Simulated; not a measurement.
# Where C_i (6-fold void) puts its levels in the gap of C (Fd-3m)

Wanted: the transition levels of a self-interstitial in C (Fd-3m), from a cell of 128 host atoms with 1 C put in.

Calculated with an electronic-structure code; place-levels on PBEsol runs: charge-transition levels and formation energies with image-charge correction and potential alignment at the atomic sites; PAW set soft_1.

**What experiment says.**

For C, diamond (bulk crystal), “Fermi level pinning by defects can explain the large reported carbon 1s binding energy variations in diamond” (2019, arxiv:1902.02958) quotes earlier work: band gap (band gap, experimental literature value) 5.5 eV [literature value quoted in passing in the introduction; temperature not stated].

This is a report of a sequence of runs, with most program output left out.

**1. Starting point**

The cell holds 129 atoms: 129 C. Its edges and angles: a = 10.052 Å, b = 10.052 Å, c = 10.052 Å, α = 60.0°, β = 60.0°, γ = 60.0°. It derives from C (space group Fd-3m). Nearest the centre at fractional (0.531, 0.156, 0.656): C129 at 0.00 Å, C72 at 1.47 Å, C71 at 1.47 Å, C77 at 1.47 Å, C79 at 1.47 Å, C78 at 1.47 Å, C70 at 1.47 Å, C46 at 2.31 Å.

Known beforehand: the electronic dielectric constant, 5.87, and the static one, 5.87, from a response run on this crystal (DFPT, PBEsol) at that run's own cell.

The cell's shortest repeat is 10.1 Å.

**2. The runs of each charge state**

Levels follow from differences of total energies between charge states, each relaxed by itself.

Random displacements of about 0.05 Å break the site symmetry at the start, so that the relaxation can reach a distorted minimum if there is one. Forces are taken at one point at (¼, ¼, ¼). The cell holds 2 electrons more than the neutral one, with a uniform background that keeps it neutral on the whole.

The sampling was tested on the host first: at the k-points planned (1x1x1 shifted 0.25 0.25 0.25) its energy lies 0.034 eV an atom from the dense-mesh value, so the final energies take a denser sampling.

One of the inputs; charge, spin and start change from state to state.

Contents of qm2.relax/input.yaml:

```yaml
crystal:
  lattice:
    - [0.0, 1.77688093, 1.77688093]
    - [1.77688093, 0.0, 1.77688093]
    - [1.77688093, 1.77688093, 0.0]
  atoms:
    - { symbol: C, position: [0.0, 0.0, 0.0] }
    - { symbol: C, position: [0.25, 0.25, 0.25] }
  supercell: [4, 4, 4]
  defects:
    - { interstitial: { symbol: C, position: [0.53125, 0.15625, 0.65625] } }
total_charge: -2
basis:
  ecutwfc: 420
  xc_grid: 2
hamiltonian:
  xc: pbesol
  pseudopotentials: { kind: paw, paw: { folder: soft_1 }, xc_functional: pbe }
kpoints:
  mp_grid: { grid: [1, 1, 1], shift: [0.25, 0.25, 0.25] }
scf:
  occupations: { method: fixed }
  max_iter: 60
output:
  forces: true
  charged_corrections: { epsilon: 5.87, static_epsilon: 5.87 }
relax:
  f_tol: 0.02
  max_steps: 80
  random_displacement: { amplitude: 0.05, seed: 7004 }
checkpoint:
  write: "../qm2.relax.run"
  compress: false
  write_wavefunctions: true
  write_every: 100000
```

On the command line:

```console
$ dft run input.yaml --threads 4 --pin off --max-ram 15073MiB --backend cpu --events-out ev --progress --plain --runs-dir out
```

Defect states can disperse in a cell of this size, so the energy is taken again at a 2×2×2 shifted mesh, on the relaxed structure.

The run of this state that the levels use, under PBEsol:

Contents of qm2.point/input.yaml:

```yaml
crystal:
  checkpoint: "../qm2.relax.run"
  host: checkpoint
total_charge: -2
basis:
  ecutwfc: 420
  xc_grid: 2
hamiltonian:
  xc: pbesol
  pseudopotentials: { kind: paw, paw: { folder: soft_1 }, xc_functional: pbe }
kpoints:
  mp_grid: { grid: [2, 2, 2], shift: [0.5, 0.5, 0.5] }
scf:
  occupations: { method: fermi_dirac, width: 0.01 }
  max_iter: 60
output:
  forces: true
  eigenvalues: true
  charged_corrections:
    epsilon: 5.87
    static_epsilon: 5.87
    defect_position: [0.53125, 0.15625, 0.65625]
  eigenstates: { localisation: true }
  populations: true
  band_densities: [{ bands: [v1, v1] }, { bands: [c1, c1] }]
  write_density: true
  write_potential: true
  volumetric_format: npy
checkpoint:
  read: "../qm2.relax.run"
  write: "../qm2.point.run"
  compress: false
  write_wavefunctions: false
  write_every: 100000
```

Relaxations under PBEsol at one point at (¼, ¼, ¼); times on 4 threads of Arm Neoverse V1, shared host:

| charge | moment (μB) | occupations | outcome | steps | largest displacement against the far atoms (Å) | time |
| --- | --- | --- | --- | --- | --- | --- |
| −2 | 0 | fixed | converged | 26 | 0.92 | 5.4 min |
| −1 | 1 | fixed | converged | 13 | 0.93 | 8.1 min |
| 0 | 0 | fixed | converged | 17 | 0.45 | 3.7 min |
| +1 | 1 | fixed | converged | 14 | 0.93 | 8.1 min |
| +2 | 0 | fixed | converged | 23 | 0.93 | 4.6 min |
| +2 | 2 | fixed | converged | 13 | 0.93 | 7.5 min |

Single points under PBEsol at a 2×2×2 shifted mesh; times on 4 threads of Arm Neoverse V1, shared host:

| charge | moment (μB) | occupations | outcome | time |
| --- | --- | --- | --- | --- |
| −2 | 0 | fermi-dirac | converged | 2.1 min |
| −1 | 1 | fermi-dirac | converged | 4.6 min |
| 0 | 0 | fermi-dirac | converged | 2.1 min |
| +1 | 1 | fermi-dirac | converged | 4.4 min |
| +2 | 0 | fermi-dirac | converged | 2.2 min |
| +2 | 2 | fermi-dirac | converged | 4.7 min |

Distances (Å) from C129 to the nearest atoms after relaxation with PBEsol:

| charge | moment (μB) | 1. | 2. | 3. | 4. | 5. | 6. |
| --- | --- | --- | --- | --- | --- | --- | --- |
| −2 | 0 | C 1.30 | C 1.39 | C 1.39 | C 2.19 | C 2.19 | C 2.19 |
| −1 | 1 | C 1.29 | C 1.40 | C 1.40 | C 2.17 | C 2.17 | C 2.19 |
| 0 | 0 | C 1.41 | C 1.41 | C 1.49 | C 1.50 | C 2.05 | C 2.05 |
| +1 | 1 | C 1.29 | C 1.40 | C 1.40 | C 2.17 | C 2.18 | C 2.18 |
| +2 | 0 | C 1.29 | C 1.39 | C 1.40 | C 2.17 | C 2.17 | C 2.19 |
| +2 | 2 | C 1.29 | C 1.40 | C 1.41 | C 2.17 | C 2.18 | C 2.18 |

**3. Levels against the band edges, PBEsol**

A charged cell interacts with its images and the background, and its potential has another zero than the host's. place-levels removes the first by a point-charge model, screened by the static dielectric constant since the ions have relaxed around the charge, and the second by comparing potentials at atoms far from the defect.

The host is a run of the defect-free crystal in the same cutoffs, grids and k-points, so that basis and sampling errors cancel in part in the differences. The host is run in a cell of 2 atoms on a matching mesh. Its band edges are searched through the zone by a band path, so the gap is smaller than, or equal to, that on the mesh. Chemical potentials are energies per atom of C (diamond), run with the same functional and cutoff. Carbon is taken as diamond, which semilocal functionals can put about 0.1 eV an atom over graphite.

Contents of levels.point.yaml:

```yaml
host:
  run: host.point.run
states: [qm2.point.run, qm1_M1.point.run, q0.point.run, qp1_M1.point.run, qp2.point.run, qp2_M2.point.run]
geometry_from:
  qm2.point.run: qm2.relax.run
  qm1_M1.point.run: qm1_M1.relax.run
  q0.point.run: q0.relax.run
  qp1_M1.point.run: qp1_M1.relax.run
  qp2.point.run: qp2.relax.run
  qp2_M2.point.run: qp2_M2.relax.run
  host.point.run: host.relax.run
chemical_potentials:
  C:
    energy: -246.668769
    dataset: "<sha256 of the dataset>"
epsilon: 5.87
static_epsilon: 5.87
vertical:
  - { from: qm2.point.run, to: qm2.point_neutral.run }
  - { from: qm1_M1.point.run, to: qm1_M1.point_neutral.run }
  - { from: qp1_M1.point.run, to: qp1_M1.point_neutral.run }
  - { from: qp2.point.run, to: qp2.point_neutral.run }
  - { from: qp2_M2.point.run, to: qp2_M2.point_neutral.run }
```

On the command line:

```console
$ dft place-levels levels.point.yaml -- --threads 4 --pin off --max-ram 15073MiB
```

It took 1.2 s on 4 threads of Arm Neoverse V1, shared host.

Levels between the charges placed, in eV above the valence top:

|  | gap (eV) | (+2/+1) | (+1/0) | (0/−1) | (−1/−2) |
| --- | --- | --- | --- | --- | --- |
| PBEsol | 4.02 | 0.00 | 2.17 | 1.91 | 4.02 |

Corrections by state:

```csv
charge,moment (μB),image terms and alignment (eV),band filling (eV),ε used,"over the lowest of its charge, as the program ranks them, band filling apart (eV)"
+2,0.0,1.701,-0.729,5.87,0.000
+1,1.0,0.468,-,5.87,0.000
0,0.0,0.000,-,-,0.000
−1,1.0,0.246,-,5.87,0.000
−2,0.0,1.155,-0.496,5.87,0.000
+2,2.0,1.367,-,5.87,0.447
```

The charged structures listed were also run neutral, and place-levels reads from each pair, by the potential or the spins, how wide the charge is by which they differ; that can be the carrier of either run.

| charge | rms radius (Å) | spread where it is widest against the cell (Å) | wide from (Å) | reading |
| --- | --- | --- | --- | --- |
| +2 | 1.9 | 1.09 | 1.42 | narrow |
| +1 | 1.5 | 0.86 | 1.42 | narrow |
| −1 | 1.7 | 0.98 | 1.42 | narrow |
| −2 | 2.0 | 1.14 | 1.42 | narrow |

The neutral runs of these pairs need not share the spin of the lowest neutral state, and very wide values only mean spread over the cell.

From the program's caveats on the states, each cut to its opening words:

- charge +2, +1 (1 μB), −1 (1 μB), −2, +2 (2 μB): how wide its charge is, is not read beside other atoms or cores, and a band state would take no correction
- charge +2: a band-filling correction moves a carrier to the host's band edge, which changes its energy by -0.729 eV
- charge +2: the far atoms show a dipole or second moment of the defect's charge, for which the correction takes or leaves out 0.106 eV: further moments aren't read, and [...]
- charge −2: a band-filling correction moves a carrier to the host's band edge, which changes its energy by -0.496 eV
- charge −2: the far atoms show a dipole or second moment of the defect's charge, for which the correction takes or leaves out 0.155 eV: further moments aren't read, and [...]
- charge +2 (2 μB): its moments are held at its close (magnetization.spin_locking), by a field of 0.574 eV a Bohr magneton, and its energy and levels are of the state that this [...]

Chemical potentials of the elements' reference phases, run alike. Formation energy by charge state (elemental references; gap 4.02 eV):

| charge | at valence top (eV) | at conduction bottom (eV) | correction included (eV) |
| --- | --- | --- | --- |
| +2 | 10.76 | 18.80 | 0.97 |
| +1 | 10.76 | 14.78 | 0.47 |
| 0 | 12.93 | 12.93 | 0.00 |
| −1 | 14.84 | 10.82 | 0.25 |
| −2 | 18.86 | 10.82 | 0.66 |

(Fermi level (eV), lowest formation energy (eV)): (0.00, 10.76), (0.37, 11.13), (0.73, 11.49), (1.10, 11.86), (1.46, 12.22), (1.83, 12.59), (2.19, 12.65), (2.56, 12.28), (2.92, 11.92), (3.29, 11.55), (3.65, 11.19), (4.02, 10.82)

**4. The same at the relaxations' own k-points**

The relaxations' own energies give the levels at their sampling, for comparison.

Contents of levels.relax_mesh.yaml:

```yaml
host:
  run: host.relax.run
states: [qm2.relax.run, qm1_M1.relax.run, q0.relax.run, qp1_M1.relax.run, qp2.relax.run, qp2_M2.relax.run]
chemical_potentials:
  C:
    energy: -246.668769
    dataset: "<sha256 of the dataset>"
```

On the command line:

```console
$ dft place-levels levels.relax_mesh.yaml -- --threads 4 --pin off --max-ram 15073MiB
```

Run time: 0.32 s. Hardware: 4 threads.

Levels between neighbouring charges, in eV above the valence top:

```csv
,gap (eV),(+2/+1),(+1/0),(0/−1),(−1/−2)
"one point at (¼, ¼, ¼)",4.01,-0.03,2.03,1.74,4.01
a 2×2×2 shifted mesh,4.02,0.00,2.17,1.91,4.02
```

Going from one point at (¼, ¼, ¼) to a 2×2×2 shifted mesh moves the levels that carry no band-filling term by up to 0.17 eV and formation energies against the elements by up to 0.44 eV; band-filling terms, which differ between samplings, are in these energies.

**5. Results**

| Item | Value |
| --- | --- |
| gap of the host | 4.02 eV (PBEsol) |
| level (plus 2/plus 1) | 0.00 eV above the valence top (-0.73 eV above the valence top without the band-filling term) |
| level (plus 1/0) | 2.17 eV above the valence top, not a change between lowest states |
| level (0/minus 1) | 1.91 eV above the valence top, not a change between lowest states |
| level (minus 1/minus 2) | 4.02 eV above the valence top, at the conduction bottom (4.52 eV above the valence top without the band-filling term) |
| level (plus 1/minus 1) | 2.04 eV above the valence top |
| lowest of the charges placed, just above the valence top (0.02 eV) | +1 |
| lowest of the charges placed, just below the conduction bottom (0.02 eV) | −1 |
| lowest formation energy at mid-gap of the charges run, elemental references | 12.77 eV |
| standing of these levels | doubtful, see below |

Of the charges placed (−2, −1, 0, +1 and +2), the lowest changes at 2.04 eV (+1/−1) above the valence top, in a gap of 4.02 eV. A neutral run at a charged structure lies 0.95 eV below the neutral state placed. Unless it holds a band carrier, charge 0 isn't at its lowest here, and with that energy the steps would read (+1/0) 1.22 eV and (0/−1) 2.86 eV, which can change which charges are lowest. (+1/−1) passes over charge 0, which lies 0.13 eV above the two there; a lower structure or spin state of it, if missed, would change that. States placed: +2 at 0 μB and 2 μB; +1 at 1 μB; 0 at 0 μB; −1 at 1 μB; −2 at 0 μB. Other spin states or structures, where not listed, weren't placed. The program finds carriers beyond a band edge of the host and adds a band-filling term at charge −2 (-0.50 eV) and +2 (-0.73 eV); steps to such a charge show no bound level, and a defect level inside a band would be read the same way. Corrections reach 1.7 eV, so the cell is small for these charges and their levels are rough. At charge −2, −1, +1 and +2 the atom put in ends up to 0.9 Å from its starting place, so the name tells the start alone and the levels can join different sites. Going from one point at (¼, ¼, ¼) to a 2×2×2 shifted mesh moves the levels that carry no band-filling term by up to 0.17 eV and formation energies against the elements by up to 0.44 eV; band-filling terms, which differ between samplings, are in these energies. Charge −2 ran without spin polarisation alone, with filled and empty levels under 1 eV apart; a triplet, if lower, would move its levels. Keep in mind: PBEsol makes the gap too small and tends to spread out bound carriers; force components of up to 0.48 eV/Å remain in a run at the final settings.

Calculation against experiment:

```
                             quantity  measured           PBEsol
band gap (least gap of the host) (eV)       5.5  4.02 (-1.48 eV)
```

Measured values from arxiv:1902.02958 (2019).

How well it matches: The band gap is off by -1.48 eV: a clear miss. Local and semilocal functionals usually give gaps below the measured ones. Zero-point and thermal motion shift the measured gap.

[Logs are printed without paths, hosts, clocks, repeated set-up lines and the standing remarks that a program may print on its own settings, such as how far it seeks lower states.]

[Hosts, paths, dates, database ids (printed as entryN), source tags and the programs' standing remarks are cut or masked in the printed files.]

[Where a table of states has a column of steps, it counts the stored structures, which are thinned; the runs took as many ionic steps or more.]

[A defect's name tells the site on which it was built; relaxed atoms can leave that site.]

[For some hosts the program warned that the k-mesh of the response run may be too coarse for force constants and the static dielectric constant; such warnings are not shown here.]
